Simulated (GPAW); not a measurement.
# Mg K ELNES/XANES of Mg (I4/mmm) from DFT, part 3 of 3

Aim: the dependence of the Mg K near-edge features of Mg (I4/mmm) on volume.

GPAW 26.7.0; X-ray absorption from dipole matrix elements to empty bands, plane-wave PAW LDA.

So far. Step 4 (Spectrum with XCH, Mg atom 1): The total-energy difference is 1307.34 eV. One term is added: -12.89 eV, since the hole is spin-paired here and a spin-polarised one costs that much less in the free atom (computed apart). The photon energy is then 1294.45 eV. The tabulated edge of the element is 1303 eV. The functional leaves an error in such absolute values: in the free atom LDA prices this hole 6.5 eV below PBE (computed apart), and PBE is itself good to a few eV.

This is not the structure that Mg takes at ambient pressure and room temperature (hexagonal, No. 194); it is a model or a phase of other conditions.

## 8. Spectrum with XCH, Mg atom 1

Shorter bonds are expected to push antibonding states and scattering resonances up, and longer ones down; the cell is scaled to test that.

Changed against the first core-hole run: volume scale from 1 to 0.97.

Contents of xas.py:

```python
import numpy as np
from ase import Atoms
from ase.parallel import parprint, paropen
from gpaw import GPAW, PW, FermiDirac, Mixer, MixerDif, setup_paths
from gpaw.test import gen
setup_paths.insert(0, '.')
gen('Mg', name='fch1s', xcname='LDA', corehole=(1, 0, 1), write_xml=True)
from gpaw.mpi import world
world.barrier()

atoms = Atoms('Mg8',
    cell=[[-3.63488998, 3.63488998, 3.32487837],
     [3.63488998, -3.63488998, 3.32487837],
     [3.63488998, 3.63488998, -3.32487837]],
    scaled_positions=[[0, 0, 0],
     [0, 0, 0.5],
     [0, 0.5, 0],
     [0.5, 0, 0],
     [0, 0.5, 0.5],
     [0.5, 0, 0.5],
     [0.5, 0.5, 0],
     [0.5, 0.5, 0.5]],
    pbc=True)
atoms.calc = calc = GPAW(legacy_gpaw=True, mode=PW(430), xc='LDA', setups={0: 'fch1s'},
    kpts={'size': (4, 4, 4), 'gamma': True}, occupations=FermiDirac(0.1),
    charge=-1, mixer=Mixer(0.1, 5, 50), maxiter=150,
    convergence={'density': 0.0001}, txt='scf.txt')
energy = atoms.get_potential_energy() + calc.get_reference_energy()
ef = calc.get_fermi_level()
out = dict(energy=energy, fermi=ef, forces=atoms.get_forces().tolist())
parprint(f'all-electron energy {energy:.4f} eV, Fermi level {ef:.4f} eV')
ev = np.array([[calc.get_eigenvalues(k, s) for k in range(len(calc.get_ibz_k_points()))] for s in range(calc.get_number_of_spins())])
out['homo'], out['lumo'], out['counts'] = ev[ev < ef].max(), ev[ev > ef].min(), sorted(set((ev < ef).sum((0, 2)).tolist()))
out['filled'] = (ev[:, 0] < ef).sum(1).tolist()

from ase.units import Ha
from gpaw.xas import dipole_matrix_elements
nb = int(calc.get_number_of_electrons() / 2) + 107
top, nb = nb, nb + 8 + nb // 12
nscf = calc.fixed_density(kpts={'size': (5, 5, 5), 'gamma': True}, nbands=nb,
    convergence={'bands': top, 'eigenstates': 1e-5}, maxiter=60, txt='nscf.txt')
cell = atoms.cell.array
ops = [cell.T @ U.T @ np.linalg.inv(cell.T) for U in nscf.wfs.kd.symmetry.op_scc]
E = np.arange(-6, 34, 0.1)
fwhm = np.interp(E, [4, 25], [0.9, 3.5])
Y, X, zero, highest = 0, 0, 1e9, 1e9
for spin in range(nscf.get_number_of_spins()):
    wfs = nscf.wfs
    A = dipole_matrix_elements(wfs.setups[0])
    eps = np.zeros((wfs.kd.nibzkpts, nb))
    d = np.zeros((3, A.shape[1], wfs.kd.nibzkpts, nb), complex)
    for kpt in wfs.kpt_u:
        if kpt.s == spin and 0 in kpt.P_ani:
            eps[kpt.k] = kpt.eps_n * Ha
            d[:, :, kpt.k] = (kpt.weight * wfs.nspins / 2) ** 0.5 * np.inner(A, kpt.P_ani[0])
    world.sum(eps)
    world.sum(d)
    T = np.einsum('amkn,bmkn->abkn', d, d.conj()).real
    T = sum(np.einsum('ai,ijkn,bj->abkn', R, T, R) for R in ops) / len(ops)
    empty = eps > ef
    zero, highest = min(zero, eps[empty].min()), min(highest, eps[:, top - 1].min())
    lines = [(eps, T, empty)] if spin == 0 else lines + [(eps, T, empty)]
for eps, T, empty in lines:
    f = np.einsum('aakn->akn', T).reshape(3, -1)
    x = eps.ravel() - zero
    w = np.interp(x, E, fwhm) / 2.35482
    g = np.exp(-0.5 * ((E[:, None] - x) / w) ** 2) / (w * (2 * np.pi) ** 0.5)
    Y = Y + (f * empty.ravel()) @ g.T
    X = X + (f * ~empty.ravel()) @ g.T
out.update(E=E.round(2).tolist(), xas=Y.tolist(), xes=X.tolist(), zero=zero, valid=highest - zero, nk=len(eps), nb=nb)
for i in range(0, len(E), 10):
    parprint(f'{E[i]:7.2f}', *(f'{v:10.3e}' for v in Y[:, i]))
import json
with paropen('out.json', 'w') as f:
    json.dump(out, f)
```

Run with:

```bash
OMP_NUM_THREADS=1 mpirun -n 2 gpaw python xas.py
```

Numbers of over 12 decimals in the logs are rounded to 6 here.

What it wrote:

```text
Input parameters:
  charge: -1
  convergence: {density: 0.0001}
  kpts: {gamma: True,
         size: (4, 4, 4)}
  maxiter: 150
  mixer: {backend: pulay,
          beta: 0.1,
          method: separate,
          nmaxold: 5,
          weight: 50}
  mode: {ecut: 430.0,
         name: pw}
  occupations: {fixmagmom: False,
                name: fermi-dirac,
                width: 0.1}
  setups: {0: fch1s}

Initialize ...

[...]
*d    :     0.000000
--------------------------------

Diagonalizing with gridspacing h=0.050

state   all-electron     PAW
-------------------------------
2s:      -4.035788    -4.036322
2p:      -2.903993    -2.904657
*d:                   -0.118527
*f:                   -0.020612
-------------------------------
all-electron energy -42125.2805 eV, Fermi level 3.7268 eV
[...]
32.00  6.387e-06  6.387e-06  6.716e-06
  33.00  7.469e-06  7.469e-06  6.660e-06
[key lines of the parts left out:]
Converged after 12 iterations.
Dipole moment: (-0.000000, 0.000000, 0.000000) |e|*Ang
Free energy:    -23.292305
Fermi level: 3.72678
```

It took 2.5 min on 2 MPI ranks of Arm Neoverse V1, shared host; peak memory 0.39 GiB; 4.9 min of CPU time.

| E (eV) | first run | this run |
| --- | --- | --- |
| -2.0 | 0.00 | 0.00 |
| -1.0 | 0.00 | 0.00 |
| 0.0 | 0.52 | 0.51 |
| 1.0 | 0.92 | 0.90 |
| 2.0 | 0.91 | 0.89 |
| 3.0 | 1.25 | 1.21 |
| 4.0 | 0.91 | 0.94 |
| 5.0 | 1.12 | 1.06 |
| 6.0 | 1.24 | 1.25 |
| 7.0 | 0.96 | 0.93 |
| 8.0 | 1.27 | 1.23 |
| 9.0 | 1.16 | 1.17 |
| 10.0 | 1.10 | 1.10 |
| 11.0 | 1.16 | 1.15 |
| 12.0 | 1.07 | 1.11 |
| 13.0 | 0.97 | 0.98 |
| 14.0 | 1.00 | 1.00 |
| 15.0 | 0.94 | 0.97 |
| 16.0 | 0.87 | 0.89 |
| 17.0 | 0.85 | 0.86 |
| 18.0 | 0.81 | 0.84 |
| 19.0 | 0.71 | 0.75 |
| 20.0 | 0.65 | 0.67 |
| 21.0 | 0.64 | 0.64 |
| 22.0 | 0.62 | 0.63 |
| 23.0 | 0.60 | 0.60 |
| 24.0 | 0.58 | 0.58 |
| 25.0 | 0.58 | 0.58 |
| 26.0 | 0.57 | 0.57 |
| 27.0 | 0.57 | 0.56 |
| 28.0 | 0.58 | 0.57 |
| 29.0 | 0.61 | 0.58 |
| 30.0 | 0.65 | 0.60 |
| 31.0 | 0.71 | 0.65 |

The scaled spectrum changes by 3 % r.m.s. The highest intensity below 16 eV goes from 5.7 eV (1.29) to 5.8 eV (1.27).

The photon energy of the zero moves by -0.05 eV.

## 9. Reference energy of the supercell

The cell changes for the next run, so it gets a reference energy of its own.

The cell differs from the one that the last finished run ended in (a 6.122 → 6.306 Å, b 6.122 → 6.306 Å, c 6.122 → 6.306 Å).

Contents of scf.py:

```python
import numpy as np
from ase import Atoms
from ase.parallel import parprint, paropen
from gpaw import GPAW, PW, FermiDirac, Mixer, MixerDif, setup_paths
from gpaw.test import gen
setup_paths.insert(0, '.')
gen('Mg', name='nch1s', xcname='LDA', corehole=(1, 0, 0), write_xml=True)
from gpaw.mpi import world
world.barrier()

atoms = Atoms('Mg8',
    cell=[[-3.74400122, 3.74400122, 3.42468375],
     [3.74400122, -3.74400122, 3.42468375],
     [3.74400122, 3.74400122, -3.42468375]],
    scaled_positions=[[0, 0, 0],
     [0, 0, 0.5],
     [0, 0.5, 0],
     [0.5, 0, 0],
     [0, 0.5, 0.5],
     [0.5, 0, 0.5],
     [0.5, 0.5, 0],
     [0.5, 0.5, 0.5]],
    pbc=True)
atoms.calc = calc = GPAW(legacy_gpaw=True, mode=PW(430), xc='LDA', setups={0: 'nch1s'},
    kpts={'size': (4, 4, 4), 'gamma': True}, occupations=FermiDirac(0.1),
    charge=0, mixer=Mixer(0.1, 5, 50), maxiter=150,
    convergence={'density': 0.0001}, txt='scf.txt')
energy = atoms.get_potential_energy() + calc.get_reference_energy()
ef = calc.get_fermi_level()
out = dict(energy=energy, fermi=ef, forces=atoms.get_forces().tolist())
parprint(f'all-electron energy {energy:.4f} eV, Fermi level {ef:.4f} eV')
ev = np.array([[calc.get_eigenvalues(k, s) for k in range(len(calc.get_ibz_k_points()))] for s in range(calc.get_number_of_spins())])
out['homo'], out['lumo'], out['counts'] = ev[ev < ef].max(), ev[ev > ef].min(), sorted(set((ev < ef).sum((0, 2)).tolist()))
out['filled'] = (ev[:, 0] < ef).sum(1).tolist()
import json
with paropen('out.json', 'w') as f:
    json.dump(out, f)
```

Run with:

```bash
OMP_NUM_THREADS=1 mpirun -n 2 gpaw python scf.py
```

What it wrote:

```text
Input parameters:
  convergence: {density: 0.0001}
  kpts: {gamma: True,
         size: (4, 4, 4)}
  maxiter: 150
  mixer: {backend: pulay,
          beta: 0.1,
          method: separate,
          nmaxold: 5,
          weight: 50}
  mode: {ecut: 430.0,
         name: pw}
  occupations: {fixmagmom: False,
                name: fermi-dirac,
                width: 0.1}
  setups: {0: nch1s}

Initialize ...

[...]
2s(2) :    -2.913890     0.147237
3s(2) :    -0.175717     1.006311
2p(6) :    -1.717103     0.101380
3p(0) :    -0.050476     0.993759
*d    :     0.000000
--------------------------------

Diagonalizing with gridspacing h=0.050

state   all-electron     PAW
-------------------------------
2s:      -2.913890    -2.914469
2p:      -1.717103    -1.717995
*d:                    0.032132
*f:                    0.068122
-------------------------------
all-electron energy -43432.3610 eV, Fermi level 3.0498 eV
[key lines of the parts left out:]
Converged after 12 iterations.
Dipole moment: (0.000000, -0.000000, -0.000000) |e|*Ang
Free energy:    -14.571850
Fermi level: 3.04981
```

The job ended after 27 s (2 MPI ranks; peak memory 0.25 GiB).

Reference energy: -43432.361 eV with the cores included.

## 10. Spectrum with XCH, Mg atom 1

Shorter bonds are expected to push antibonding states and scattering resonances up, and longer ones down; the cell is scaled to test that.

Changed against the first core-hole run: volume scale from 1 to 1.06.

xas.py: that of step 8 with these lines changed.

```diff
@@ -11,5 +11,5 @@
 atoms = Atoms('Mg8',
-    cell=[[-3.63488998, 3.63488998, 3.32487837],
-     [3.63488998, -3.63488998, 3.32487837],
-     [3.63488998, 3.63488998, -3.32487837]],
+    cell=[[-3.74400122, 3.74400122, 3.42468375],
+     [3.74400122, -3.74400122, 3.42468375],
+     [3.74400122, 3.74400122, -3.42468375]],
     scaled_positions=[[0, 0, 0],
@@ -37,3 +37,3 @@
 from gpaw.xas import dipole_matrix_elements
-nb = int(calc.get_number_of_electrons() / 2) + 107
+nb = int(calc.get_number_of_electrons() / 2) + 117
 top, nb = nb, nb + 8 + nb // 12
```

Run with:

```bash
OMP_NUM_THREADS=1 mpirun -n 2 gpaw python xas.py
```

What it wrote:

```text
Input parameters:
  charge: -1
  convergence: {density: 0.0001}
  kpts: {gamma: True,
         size: (4, 4, 4)}
  maxiter: 150
  mixer: {backend: pulay,
          beta: 0.1,
          method: separate,
          nmaxold: 5,
          weight: 50}
  mode: {ecut: 430.0,
         name: pw}
  occupations: {fixmagmom: False,
                name: fermi-dirac,
                width: 0.1}
  setups: {0: fch1s}

Initialize ...

[...]
*d    :     0.000000
--------------------------------

Diagonalizing with gridspacing h=0.050

state   all-electron     PAW
-------------------------------
2s:      -4.035788    -4.036322
2p:      -2.903993    -2.904657
*d:                   -0.118527
*f:                   -0.020612
-------------------------------
all-electron energy -42124.9208 eV, Fermi level 3.1592 eV
[...]
32.00  8.184e-06  8.184e-06  6.856e-06
  33.00  7.708e-06  7.708e-06  6.825e-06
[key lines of the parts left out:]
Converged after 12 iterations.
Dipole moment: (-0.000000, -0.000000, -0.000000) |e|*Ang
Free energy:    -22.933840
Fermi level: 3.15920
```

Wall time 2.5 min (2 MPI ranks); peak memory 0.42 GiB; 5.1 min of CPU time.

| E (eV) | first run | this run |
| --- | --- | --- |
| -2.0 | 0.00 | 0.00 |
| -1.0 | 0.00 | 0.00 |
| 0.0 | 0.52 | 0.51 |
| 1.0 | 0.92 | 0.96 |
| 2.0 | 0.91 | 0.97 |
| 3.0 | 1.25 | 1.31 |
| 4.0 | 0.91 | 0.88 |
| 5.0 | 1.12 | 1.25 |
| 6.0 | 1.24 | 1.16 |
| 7.0 | 0.96 | 1.10 |
| 8.0 | 1.27 | 1.31 |
| 9.0 | 1.16 | 1.13 |
| 10.0 | 1.10 | 1.11 |
| 11.0 | 1.16 | 1.14 |
| 12.0 | 1.07 | 0.99 |
| 13.0 | 0.97 | 0.99 |
| 14.0 | 1.00 | 0.98 |
| 15.0 | 0.94 | 0.88 |
| 16.0 | 0.87 | 0.84 |
| 17.0 | 0.85 | 0.82 |
| 18.0 | 0.81 | 0.74 |
| 19.0 | 0.71 | 0.66 |
| 20.0 | 0.65 | 0.65 |
| 21.0 | 0.64 | 0.63 |
| 22.0 | 0.62 | 0.61 |
| 23.0 | 0.60 | 0.60 |
| 24.0 | 0.58 | 0.59 |
| 25.0 | 0.58 | 0.58 |
| 26.0 | 0.57 | 0.59 |
| 27.0 | 0.57 | 0.61 |
| 28.0 | 0.58 | 0.65 |
| 29.0 | 0.61 | 0.70 |
| 30.0 | 0.65 | 0.77 |
| 31.0 | 0.71 | 0.83 |

Against the first run the r.m.s. difference is 6 %. The highest intensity below 16 eV goes from 5.7 eV (1.29) to 5.5 eV (1.34).

The photon energy of the zero moves by +0.10 eV.

## 11. The volumes side by side

| volume | nearest distance (Å) | shift of the zero (eV) | maximum 1 (eV above own zero) | maximum 2 (eV above own zero) | maximum 3 (eV above own zero) | maximum 4 (eV above own zero) |
| --- | --- | --- | --- | --- | --- | --- |
| 0.91 | 2.997 | -0.17 | 3.4 | 6.1 | 8.7 | 11.9 |
| 0.97 | 3.061 | -0.05 | 3.3 | 5.8 | 8.3 | 11.4 |
| 1 | 3.092 | +0.00 | 3.2 | 5.7 | 8.1 | 11.1 |
| 1.06 | 3.153 | +0.10 | 3.0 | 5.5 | 7.8 | 10.7 |

The curves, each shifted by its zero's change so that they share one photon-energy axis, counted from the zero at V × 1:

| E (eV) | V × 0.91 | V × 0.97 | V × 1 | V × 1.06 |
| --- | --- | --- | --- | --- |
| -2.0 | 0.00 | 0.00 | 0.00 | 0.00 |
| -1.0 | 0.01 | 0.01 | 0.00 | 0.00 |
| 0.0 | 0.70 | 0.57 | 0.52 | 0.40 |
| 1.0 | 0.81 | 0.88 | 0.92 | 0.99 |
| 2.0 | 0.84 | 0.89 | 0.91 | 0.95 |
| 3.0 | 1.18 | 1.22 | 1.25 | 1.30 |
| 4.0 | 0.91 | 0.91 | 0.91 | 0.91 |
| 5.0 | 1.00 | 1.08 | 1.12 | 1.21 |
| 6.0 | 1.22 | 1.24 | 1.24 | 1.22 |
| 7.0 | 0.91 | 0.93 | 0.96 | 1.05 |
| 8.0 | 1.14 | 1.24 | 1.27 | 1.32 |
| 9.0 | 1.17 | 1.17 | 1.16 | 1.14 |
| 10.0 | 1.10 | 1.10 | 1.10 | 1.10 |
| 11.0 | 1.13 | 1.15 | 1.16 | 1.15 |
| 12.0 | 1.16 | 1.11 | 1.07 | 1.00 |
| 13.0 | 1.03 | 0.98 | 0.97 | 0.99 |
| 14.0 | 0.98 | 1.00 | 1.00 | 0.98 |
| 15.0 | 1.00 | 0.97 | 0.94 | 0.89 |
| 16.0 | 0.94 | 0.89 | 0.87 | 0.84 |
| 17.0 | 0.89 | 0.86 | 0.85 | 0.82 |
| 18.0 | 0.88 | 0.83 | 0.81 | 0.74 |
| 19.0 | 0.83 | 0.75 | 0.71 | 0.67 |
| 20.0 | 0.73 | 0.67 | 0.65 | 0.65 |
| 21.0 | 0.66 | 0.64 | 0.64 | 0.64 |
| 22.0 | 0.64 | 0.63 | 0.62 | 0.61 |
| 23.0 | 0.61 | 0.60 | 0.60 | 0.60 |
| 24.0 | 0.59 | 0.58 | 0.58 | 0.59 |
| 25.0 | 0.57 | 0.58 | 0.58 | 0.58 |
| 26.0 | 0.57 | 0.57 | 0.57 | 0.59 |
| 27.0 | 0.56 | 0.56 | 0.57 | 0.61 |
| 28.0 | 0.55 | 0.57 | 0.58 | 0.64 |
| 29.0 | 0.55 | 0.58 | 0.61 | 0.70 |
| 30.0 | 0.55 | 0.60 | 0.65 | 0.77 |

## 12. What came out

```yaml
absorber_and_edge: Mg K, atom 1 of the ground-state input (counted from 1)
surroundings: 8 Mg at 3.09 Å, 2 Mg at 3.36 Å and 4 Mg at 3.67 Å (14-fold, site symmetry 4/mmm)
highest_intensity_below_16_ev: 5.7 eV above the zero, height 1.29
photon_energy_of_the_zero_with_the_added_terms: 1294.5 eV (raw 1307.3 eV; LDA puts this hole about 6 eV below PBE, itself good to a few eV)
```

From V × 0.91 to V × 1.06 the nearest distance grows by 0.156 Å and the zero moves by +0.26 eV. Above their own zero, the maxima move from 3.4 to 3.0 eV, from 6.1 to 5.5 eV, from 8.7 to 7.8 eV and from 11.9 to 10.7 eV. The one highest in energy moves most, in the direction that the rule ΔE·R² ≈ constant for scattering resonances gives. The Mg K edge of atom 1, with 8 Mg at 3.09 Å, 2 Mg at 3.36 Å and 4 Mg at 3.67 Å (14-fold, site symmetry 4/mmm), has its highest intensity of the first 16 eV at 5.7 eV above the zero, near 1300 eV in photon energy (LDA puts this hole about 6 eV below PBE, itself good to a few eV), 1.3 times the mean level of the first 20 eV (Gaussian full width 0.9 eV up to 4 eV, rising linearly to 3.5 eV at 25 eV). At the Mg K edge of atom 1 polarisation matters most near 2.5 eV, where the curves differ by 0.3 on this scale. The holes are only 6.2 Å apart, so the shape is probably not converged with cell size; no larger cell was run here. The mesh is coarse (0.25 Å⁻¹ between points), so small maxima may be mesh ripples. Lifetime broadening is put in by hand, and intensities beyond about 20 eV depend on it and on the partial waves; weight that the partial waves miss at high energy is lost. The structure is a computed Materials Project entry and may be a hypothetical form.

[Banner, clock and machine lines of the logs are left out without a mark of their own.]

[Logs are printed without paths, hosts, clocks, repeated set-up lines and the standing remarks that a program may print on its own settings, such as how far it seeks lower states.]

[Hosts, paths, dates, database ids (printed as entryN), source tags and the programs' standing remarks are cut or masked in the printed files.]

[Lists of maxima count a maximum above −3 eV only where it reaches 4 % of the highest in the window and stands out from its surroundings by 2 % of it (1.5 % where it reaches 55 %); shoulders and weaker maxima are passed over, and of the rest the first, up to two pre-edge ones and the few strongest are named.]
